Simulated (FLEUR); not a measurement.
Records of electronic-structure calculations.

```json
{"subject": "DyClO: which magnetic order is lowest", "lattice_ang": [[3.9102, 0.0, 0.0], [0.0, 3.9102, 0.0], [0.0, 0.0, 6.7236]], "atoms": [["Dy", 0.0, 0.5, 0.1669], ["Dy", 0.5, 0.0, 0.8331], ["Cl", 0.0, 0.5, 0.6278], ["Cl", 0.5, 0.0, 0.3722], ["O", 0.0, 0.0, 0.0], ["O", 0.5, 0.5, 0.0]], "method": "PBE with U = 6 eV on Dy f; all-electron FLAPW, Dirac cores, scalar-relativistic bands (and 1 further level or step)", "program": "FLEUR MaX-R8.1", "settings_of_one_run": "kmax 4 1/bohr, gmax 12 1/bohr, muffin tin radii Dy: 2.65, Cl: 2.8, O: 1.5 bohr, lmax Dy: [10, 8], Cl: [10, 8], O: [6, 4], hist occupations, smearing width 0.1 eV, mixer Anderson, mixing 0.05, max iterations 120, stop 0.0001 me/bohr³, collinear spin, 6×6×4 k-mesh, double counting FLL, mesh matched on, seeded occupations whole cubic f orbitals, Hund's first rule, starting moments 5 -5 0 0 0 0 μB", "cost": "3 runs, 30 min in all on 4 MPI ranks of Arm Neoverse V2, shared host (the runs of this entry)", "notes": "Known weakness: open f shell state may not be lowest. The f shell was seeded by Hund’s rules, so the run need not end in the lowest state; crystal-field states that mix several m can carry less. Only 2 starts were tried; other patterns of signs, canted and longer-period orders were not.", "results": {"lowest_state_found": "antiferromagnetic (initial antiferro +-)", "largest_site_spin_moment": "5.00 μB", "next_finished_state": "ferromagnetic, 0.420 meV a seeded atom higher", "orbital_moment_on_the_atom_of_largest_spin_along_its_spin_spin_orbit_run": "4.91 μB", "spin_plus_orbital_moment": "Dy 9.89 μB"}}
```

[Logs and program files are shortened in this print: banners, set-up blocks, solver, clock and traceback lines can be left out without a mark of their own.]

[Logs are printed without paths, hosts, clocks, repeated set-up lines and the standing remarks that a program may print on its own settings, such as how far it seeks lower states.]

[Hosts, paths, dates, database ids (printed as entryN), source tags and the programs' standing remarks are cut or masked in the printed files.]

[Where a cell is said to come from a database of computed structures, the database is the Materials Project.]
